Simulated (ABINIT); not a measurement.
Two runs on CsSnBr3 (Pm-3m).

```xyz
5
Lattice="5.7848 0.0000 0.0000 0.0000 5.7848 0.0000 0.0000 0.0000 5.7848" Properties=species:S:1:pos:R:3 pbc="T T T"
Cs    0.0000    0.0000    0.0000
Sn    2.8924    2.8924    2.8924
Br    2.8924    0.0000    2.8924
Br    2.8924    2.8924    0.0000
Br    0.0000    2.8924    2.8924
```

 The runs that relaxed it are not among those shown. Spin-orbit coupling is left out unless a run names it.

The first (ABINIT, G0W0 on PBE, norm-conserving files, 2×2×2 mesh, 187 bands, screening to 108.8 eV, Godby-Needs plasmon pole) moved the gap on the mesh from 0.35 eV to 1.53 eV.

**Question.** What gap does the second give (ABINIT, QSGW on PBE, norm-conserving files, 2×2×2 mesh, 187 bands, screening to 108.8 eV, Godby-Needs plasmon pole, carried to self-consistency)?

1.86 eV, that is +0.33 eV from the first. Updating levels and orbitals weakens the screening, and without vertex terms the gap overshoots.

The 2×2×2 mesh is coarse for this cell, which bears on the long-range parts of exchange and screening.

This is the ideal cubic cell; many perovskites, halides above all, are cubic only on average, and local tilts or off-centring can widen the gap.

Measured cost of this study's runs, whether or not they are used above (ABINIT, PBE, CsSnBr3, 5 atoms, cutoff 38 Ha), all on 4 MPI ranks of Arm Neoverse V1, shared host:

| run | k-mesh | bands | screening cutoff | frequencies | runs | wall time |
| --- | --- | --- | --- | --- | --- | --- |
| SCF | 4×4×4 | – | – | – | 1 | 2.3 min |
| states at fixed density | 2×2×2 | 205 | – | – | 1 | 2.7 min |
| screening | 2×2×2 | 187 | 4 Ha | plasmon pole | 1 | 2.2 min |
| G0W0 self-energy | 2×2×2 | 187 | 4 Ha | plasmon pole | 1 | 36 s |
| QSGW self-energy, one cycle | 2×2×2 | 187 | 4 Ha | plasmon pole | 8 | 6.2 to 6.4 min each |
| screening, one cycle | 2×2×2 | 187 | 4 Ha | plasmon pole | 14 | 50 to 94 s each |

Each time is that of one step. Some steps read the files of earlier runs, which need not all be listed here.

[Paths, hosts, dates, memory and timing lines, banners, echoed tables and standing remarks are left out of the program output.]

[Logs are printed without paths, hosts, clocks, repeated set-up lines and the standing remarks that a program may print on its own settings, such as how far it seeks lower states.]

[Runs of the session that timed out or met a known fault of the program may be left out.]

[Hosts, paths, dates, database ids (printed as entryN), source tags and the programs' standing remarks are cut or masked in the printed files.]

[G0W0 gaps are taken among the corrected bands and points alone; a level outside them can change the order at an edge.]

[Where the unnamed code stands beside ABINIT at settings called matched, ABINIT's density can come from a denser mesh and the files from another edition; pairs whose starting gaps differed by over 0.03 eV were left out, so agreement reads better than it is.]
